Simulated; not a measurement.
# Sb_C (−1) in a 108-atom cell of SiC (P6_3mc), part 2 of 2

Aim: the structure, spin and electronic states of Sb_C in SiC (P6_3mc) with charge −1. The model is a cell of 108 host atoms with 1 C taken out and 1 Sb put in.

Plane-wave PAW DFT, r2SCAN; relaxation and single points of a defect supercell at fixed charge in a uniform background.

So far: The starting structure; Relaxation, r2SCAN.

### Step 2. Relaxation, r2SCAN (continued)

Level of this step: plane-wave PAW DFT, r2SCAN; relaxation of all atoms of a defect supercell at fixed charge in a uniform background; PAW set soft_1.

Relaxation path:

| step | energy less that of the first step (eV) | largest force component (eV/Å) |
| --- | --- | --- |
| 1 | 0.0000 | 23.5424 |
| 2 | -12.1115 | 8.9157 |
| 3 | -17.6324 | 1.9828 |
| 4 | -17.7810 | 1.4837 |
| 5 | -17.9895 | 0.2877 |
| 6 | -18.0145 | 0.0464 |
| 7 | -18.0154 | 0.0353 |
| 8 | -18.0157 | 0.0268 |
| 9 | -18.0158 | 0.0080 |
| 10 | -18.0158 | 0.0080 |

The atoms that moved most (Å, from the sites as typed, ahead of the random displacement, the mean shift of all atoms taken out):

| atom | dx | dy | dz | length |
| --- | --- | --- | --- | --- |
| Si51 | 0.008 | -0.002 | 0.468 | 0.468 |
| Si53 | -0.341 | -0.194 | -0.152 | 0.421 |
| Si101 | -0.005 | 0.392 | -0.152 | 0.420 |
| Si89 | 0.299 | -0.174 | -0.147 | 0.376 |
| C93 | 0.062 | 0.028 | 0.092 | 0.114 |
| C45 | 0.009 | -0.064 | 0.092 | 0.112 |
| C56 | -0.067 | -0.016 | -0.088 | 0.112 |
| C57 | -0.042 | 0.027 | 0.099 | 0.111 |

The largest force component ends at 0.0080 eV/Å, within the tolerance of 0.02 eV/Å. The energy fell by 18.02 eV, counted from the randomly displaced start.

Neighbours of Sb59 at the end:

| atom | distance (Å) |
| --- | --- |
| Si89 | 2.302 |
| Si53 | 2.308 |
| Si101 | 2.309 |
| Si51 | 2.315 |
| C71 | 3.118 |
| C23 | 3.119 |
| C107 | 3.137 |
| C57 | 3.139 |
| C11 | 3.139 |
| C95 | 3.152 |
| C47 | 3.153 |
| C45 | 3.165 |
| C93 | 3.168 |

### Step 3. Single point on the relaxed structure

Defect states can disperse in a cell of this size, so the energy is taken again at a 2×2×2 shifted mesh, on the relaxed structure. This run also reports how far each state near the gap is spread, and the spin density at the nuclei.

The sampling is now a 2×2×2 shifted mesh.

qm1_M2.point/input.yaml reads:

```yaml
crystal:
  checkpoint: "../qm1_M2.relax.run"
  host: checkpoint
total_charge: -1
basis:
  ecutwfc: 500
  xc_grid: 2
hamiltonian:
  xc: r2scan
  pseudopotentials: { kind: paw, paw: { folder: soft_1 } }
kpoints:
  mp_grid: { grid: [2, 2, 2], shift: [0.5, 0.5, 0.5] }
magnetization:
  spin_polarized: true
  initial_magnetization: 2
  spin_locking: { lock_magnetization: hard }
scf:
  occupations: { method: fermi_dirac, width: 0.01 }
  max_iter: 80
output:
  forces: true
  eigenvalues: true
  charged_corrections:
    epsilon: [7.09, 7.09, 7.35]
    static_epsilon: [10.43, 10.43, 10.95]
    defect_position: [0.555556, 0.444444, 0.541528]
  eigenstates: { localisation: true }
  populations: true
  efg: {}
checkpoint:
  read: "../qm1_M2.relax.run"
  write: "../qm1_M2.point.run"
  compress: false
  write_wavefunctions: false
  write_every: 100000
```

Run with:

```console
$ dft run input.yaml --threads 4 --pin off --max-ram 15073MiB --backend cpu --events-out ev --progress --plain --runs-dir out
```

Numbers of over 12 decimals in the logs are rounded to 6 here.

Log:

```text
[...]
crystal.checkpoint: the structure is that of <dir>, a `relax` run, at its step 10: its result, under r2scan at a charge of -1 e; 108 atoms read, 0 with a starting moment; crystal.structure_sha256 for this input is
Sb: output.efg is read without spin–orbit coupling, which moves field gradients at and beside such atoms by some per cent and up to a factor of two; PAW files take it under magnetization.noncollinear and magnetization.spin_orbit
[...]
Crystal: 108 atoms, lattice volume = 1116.095 Å³
Basis set: ecut = 500 eV, 28399 PW (Γ), exchange–correlation on 144×144×240 points (8 copies of the dense FFT grid, shifted against one another)
Bands: 331, of which v1, the nominal top of the filled ones, is band 222 counted from 1 (221 counted from 0)
Symmetry: 1 space group operations
[...]
k-points: 4 of 8 (time reversal used)
[...]
Stability of the state it starts from, as read at its close in the collinear treatment: not read, because the mixer in use, unlike msr1, does not test its closes by its own steps (another_mixer); its run was given moments
Starting moments: Σ|m| = 2 μB on 108 of 108 sites; this step starts from the density that it was given
[...]
SCF iter  11: F=-54358.347447 eV  HF=-54358.347447 eV  |F-HF|=2.77e-9  |Δ(HF+E_count)|=   3.14e-9  Δρ=7.09e-7 (↑7.09e-7 ↓6.57e-7)  dr2=1.85e-8  dr2_τ=4.96e-11  dr2_m=2.10e-10  M=2.000 μB ∫|m|=2.105 μB  ethr=1.09e-11  ⟨swp⟩=3.0  Hψ=5767  notcnv=0
SCF 1 converged in 11 iterations: F = -54358.347447 eV  dr2 = 1.85e-8
[...]
this state was not tested for a lower state beside it, because the mixer in use, unlike msr1, does not test its closes by its own steps (another_mixer; see scf.mixing.algorithm and scf.lower_state_search)
SCF converged after 11 iterations
Magnetization: 2.0000 μB (223.0000 up, 221.0000 down)
Absolute magnetization: 2.1090 μB (∫|ρ↑−ρ↓|, with the PAW one-centre terms)
[...]
Per-site moments (μB) at R_I (Å): [(0.00265188, 0.775429), (0.00380223, 0.767823), (0.00566258, 0.775110), [... 105 left out ...]
Free energy (F): -54358.347447 eV
[...]
Internal energy: -54358.347440 eV  (E = F + TS)
E sigma→0 (E₀):  -54358.347444 eV
Entropy (-TS):   -0.000007 eV (-0.000 meV/atom)
Fermi energy:    12.296136 (↑ 12.509087, ↓ 11.173518) eV
[...]
--- Forces (eV/Å), atoms counted from 1 ---
  atom   1  Si     0.02156164    -0.00616193     0.07199311
  atom   2  Si    -0.08403235     0.06794231     0.04877754
  [... 8 atoms left out ...]
  atom  11  C     -0.13933103    -0.03536761    -0.05913638
  [... 11 atoms left out ...]
  atom  23  C     -0.05441223     0.07742432    -0.02748424
  [... 23 atoms left out ...]
  atom  47  C     -0.00993586     0.05490443    -0.00263610
  [... 3 atoms left out ...]
  atom  51  Si     0.04413740    -0.02147087    -0.00099000
  [... 1 atom left out ...]
  atom  53  Si     0.16268701     0.12917345     0.01411523
  [... 5 atoms left out ...]
  atom  59  Sb     0.01428989     0.00269860     0.00951020
  [... 29 atoms left out ...]
  atom  89  Si     0.12972779    -0.08284171     0.03544595
  [... 5 atoms left out ...]
  atom  95  C     -0.04980090    -0.01284273    -0.02249875
  [... 5 atoms left out ...]
  atom 101  Si    -0.02821375    -0.22296995     0.01058069
  [... 5 atoms left out ...]
  atom 107  C     -0.02989395     0.16216209    -0.06272929
  [... 1 atom left out ...]
  max |Σ_I F_I| component: 4.01e-2 eV/Å
--- PAW observables at the nuclei: V_zz in 10²¹ V/m², potentials from the cell's mean, atoms counted from 1 ---
  [... 20 lines on atoms farther from the defect left out ...]
  atom  11  C  V_zz =    -1.193058   η = 0.8312   by run symmetry: allowed
            electrostatic potential = -418.856482 V   contact ρ = 865.655531 e/Å³   contact ρ_s (e/Å³): all electrons +0.163701, valence +0.152583
  [... 22 lines on atoms farther from the defect left out ...]
  atom  23  C  V_zz =    -1.146344   η = 0.7161   by run symmetry: allowed
[...]
atom  47  C  V_zz =    -1.084883   η = 0.7062   by run symmetry: allowed
[...]
atom  51  Si V_zz =    +1.793947   η = 0.0484   by run symmetry: allowed
[...]
atom  53  Si V_zz =    +1.348133   η = 0.0998   by run symmetry: allowed
[...]
atom  59  Sb V_zz =    +0.747141   η = 0.8691   by run symmetry: allowed
[...]
atom  89  Si V_zz =    +1.035777   η = 0.2042   by run symmetry: allowed
[...]
atom  95  C  V_zz =    -1.087387   η = 0.7287   by run symmetry: allowed
[...]
atom 101  Si V_zz =    +1.320542   η = 0.0897   by run symmetry: allowed
[...]
atom 107  C  V_zz =    -1.196485   η = 0.8368   by run symmetry: allowed
[...]
F Makov-Payne    = n/a  (the rows are of the electrons' constant alone; dft place-levels tells what screens the charge)
[...]
--- Band table (eV; the first three rows and the last of 8) ---
[...]
[... further k-points left out ...]
--- Löwdin populations: 108 sites ---
  site symbol       q [e]    m [muB]
     0     Si      2.9420     0.0121
     1     Si      2.9414     0.0163
  [... 8 atoms left out ...]
    10      C      4.9819     0.0071
  [... 11 atoms left out ...]
    22      C      4.9840     0.0132
  [... 23 atoms left out ...]
    46      C      4.9833     0.0117
  [... 3 atoms left out ...]
    50     Si      3.2003     0.0775
  [... 1 atom left out ...]
    52     Si      3.2084     0.0554
  [... 5 atoms left out ...]
    58     Sb     14.6765     0.0221
  [... 29 atoms left out ...]
    88     Si      3.2123     0.0512
  [... 5 atoms left out ...]
    94      C      4.9834     0.0115
  [... 5 atoms left out ...]
   100     Si      3.2095     0.0573
  [... 5 atoms left out ...]
   106      C      4.9819     0.0071
  [... 1 atom left out ...]
  spilling = 0.010717 (of n_electrons = 444.000000)
```

Elapsed: 8.3 min, on 4 threads of Arm Neoverse V1, shared host; peak memory 9.3 GiB.

The column dr2 measures how far the density is from self-consistency, as an energy; F and HF (Harris–Foulkes) agree once it is small.

Under r2SCAN at a 2×2×2 shifted mesh the largest force component on this structure is 0.22 eV/Å, so it isn't at rest in these settings.

From eigenstates.tsv, first k-point; energies on the run's zero. The participation number counts the atoms that a state is spread over, of 108; bands count from 0.

| spin | band | energy (eV) | occupation | participation | largest share on | share |
| --- | --- | --- | --- | --- | --- | --- |
| down | 215 | 9.057 | 1.00 | 68.0 | C12 | 0.04 |
| down | 216 | 9.154 | 1.00 | 65.6 | C43 | 0.04 |
| down | 217 | 9.256 | 1.00 | 71.6 | C24 | 0.03 |
| down | 218 | 9.393 | 1.00 | 35.3 | Sb59 | 0.11 |
| down | 219 | 9.662 | 1.00 | 21.7 | Sb59 | 0.15 |
| down | 220 | 9.836 | 1.00 | 14.6 | Sb59 | 0.18 |
| down | 221 | 12.279 | 0.00 | 63.8 | Si51 | 0.04 |
| down | 222 | 12.511 | 0.00 | 98.6 | Si88 | 0.02 |
| down | 223 | 12.727 | 0.00 | 74.6 | Si76 | 0.03 |
| down | 224 | 12.826 | 0.00 | 96.9 | Si75 | 0.02 |
| down | 225 | 13.037 | 0.00 | 97.4 | Si75 | 0.02 |
| up | 217 | 9.240 | 1.00 | 71.6 | C24 | 0.03 |
| up | 218 | 9.372 | 1.00 | 37.5 | Sb59 | 0.11 |
| up | 219 | 9.641 | 1.00 | 22.4 | Sb59 | 0.15 |
| up | 220 | 9.808 | 1.00 | 15.0 | Sb59 | 0.18 |
| up | 221 | 12.027 | 1.00 | 54.5 | Si51 | 0.05 |
| up | 222 | 12.411 | 1.00 | 98.3 | Si88 | 0.02 |
| up | 223 | 12.639 | 0.00 | 72.2 | Si64 | 0.03 |
| up | 224 | 12.725 | 0.00 | 97.5 | Si75 | 0.02 |
| up | 225 | 12.941 | 0.00 | 92.4 | Si101 | 0.02 |
| up | 226 | 13.300 | 0.00 | 42.3 | Si51 | 0.09 |
| up | 227 | 13.382 | 0.00 | 70.3 | Si89 | 0.05 |

Under r2SCAN at the first k-point of a 2×2×2 shifted mesh, the highest filled state is spin up, spread over 98 of 108 atoms, and the lowest empty one, 0.13 eV below it, is spin down, spread over 64 of 108 atoms.

Valence electrons by atom (Löwdin), nearest atoms first, with the excess over far atoms of the same element, which can also hold differences between inequivalent host sites (the log counts sites from 0):

| atom | distance from the centre (Å) | electrons | excess |
| --- | --- | --- | --- |
| Sb59 | 0.05 | 14.676 | - |
| Si89 | 2.26 | 3.212 | 0.262 |
| Si53 | 2.30 | 3.208 | 0.258 |
| Si101 | 2.31 | 3.209 | 0.259 |
| Si51 | 2.36 | 3.200 | 0.250 |
| C47 | 3.13 | 4.983 | -0.005 |
| C95 | 3.13 | 4.983 | -0.005 |
| C11 | 3.13 | 4.982 | -0.006 |

The atoms' spheres hold 0.42 of the 2 μB, none over 0.02 μB.

Contact couplings A = (2/3) μ0 ge μB gN μN ρs / (2S h), for each element's most abundant magnetic isotope:

| atom | isotope | distance from the centre (Å) | contact spin density (e/Å³) | A (MHz) |
| --- | --- | --- | --- | --- |
| Sb59 | 121Sb | 0.05 | 4.47 | 356.7 |
| C71 | 13C | 3.14 | 0.276 | 22.9 |
| C23 | 13C | 3.14 | 0.272 | 22.6 |
| Si50 | 29Si | 3.16 | 0.336 | -22.1 |
| Si51 | 29Si | 2.36 | 0.300 | -19.8 |
| C81 | 13C | 4.37 | 0.229 | 19.1 |
| C105 | 13C | 4.36 | 0.227 | 18.9 |
| C9 | 13C | 4.35 | 0.223 | 18.6 |
| C47 | 13C | 3.13 | 0.221 | 18.4 |
| C95 | 13C | 3.13 | 0.219 | 18.3 |

From the caveats of place-levels on the r2SCAN run of this state at a 2×2×2 shifted mesh, each cut to its opening words:

- charge −1 (2 μB): it parts from the run at its places by a charge that spreads by about 3.8 Å along one vector (1.4 Å or more is wide), by its potential at epsilon [7.09, 7.09, [...]
- charge −1 (2 μB): its alignment with the host at atomic sites is doubtful: the mean over the far sites moves by -0.1414 eV from their farther parts to their nearer, more than [...]
- charge −1 (2 μB): its sublattices stand up to 0.0506 Å off the host's, which by the two runs' forces adds about +0.02 eV to its energy against the host's, and moves the band [...]
- charge −1 (2 μB): its moments are held at its close (magnetization.spin_locking), by a field of 0.117 eV a Bohr magneton, and its energy and levels are of the state that this [...]
- charge −1 (2 μB): flagged: stability check not made

### Step 4. Summary of results

```
charge                                                                 : −1
total moment                                                           : 2.00 μB, locked in the input
energy over the lowest state of this charge, uncorrected               : 0.13 eV
energy gained in the first finished relaxation of this state as set up : 18.02 eV, from the randomly displaced start
largest displacement from the ideal sites                              : 0.47 Å
neighbours of Sb59                                                     : Si 2.30, Si 2.31, Si 2.31, Si 2.31, C 3.12, C 3.12, C 3.14, C 3.14, C 3.14, C 3.15, C 3.15, C 3.17, C 3.17 Å
move of Sb59 off its site                                              : 0.05 Å
highest filled state at the first k-point                              : spin up, spread over 98 of 108 atoms
lowest empty state at the first k-point                                : 0.13 eV below it, spin down, spread over 64 of 108 atoms
```

At charge −1 the cell relaxes by 18.02 eV from its start (a figure that depends in part on that start) in its first finished relaxation; after the last one (r2SCAN) atoms stand up to 0.47 Å from the ideal sites; at the first k-point the highest filled state is spread over 98 of 108 atoms and the lowest empty one lies 0.13 eV below it. place-levels (r2SCAN) holds charge −1 at 0 μB (lowest) and 2 μB (0.09 eV over the lowest), and puts (0/−1) at 2.49 eV (with band filling) above the valence top, with a gap of 2.37 eV. Another run of this charge, with another spin or start, lies 0.13 eV lower under r2SCAN at a 2×2×2 shifted mesh, a margin that sampling or further relaxation can turn. The energy fell by 18.016 eV from the randomly displaced start; against the sites as typed, Si51 ends farthest off, by 0.47 Å, once the mean shift is taken out. Under r2SCAN the spin or a carrier reads as spread out; as far as it is, those hyperfine couplings shrink as the cell grows and aren't those of a centre alone. What this leaves open: r2SCAN makes the gap too small and tends to spread out bound carriers; spin–orbit coupling, which can matter with heavy atoms, is left out; force components of up to 0.22 eV/Å remain in a run at the final settings.

[Logs are printed without paths, hosts, clocks, repeated set-up lines and the standing remarks that a program may print on its own settings, such as how far it seeks lower states.]

[Hosts, paths, dates, database ids (printed as entryN), source tags and the programs' standing remarks are cut or masked in the printed files.]

[A defect's name tells the site on which it was built; relaxed atoms can leave that site.]

[For some hosts the program warned that the k-mesh of the response run may be too coarse for force constants and the static dielectric constant; such warnings are not shown here.]
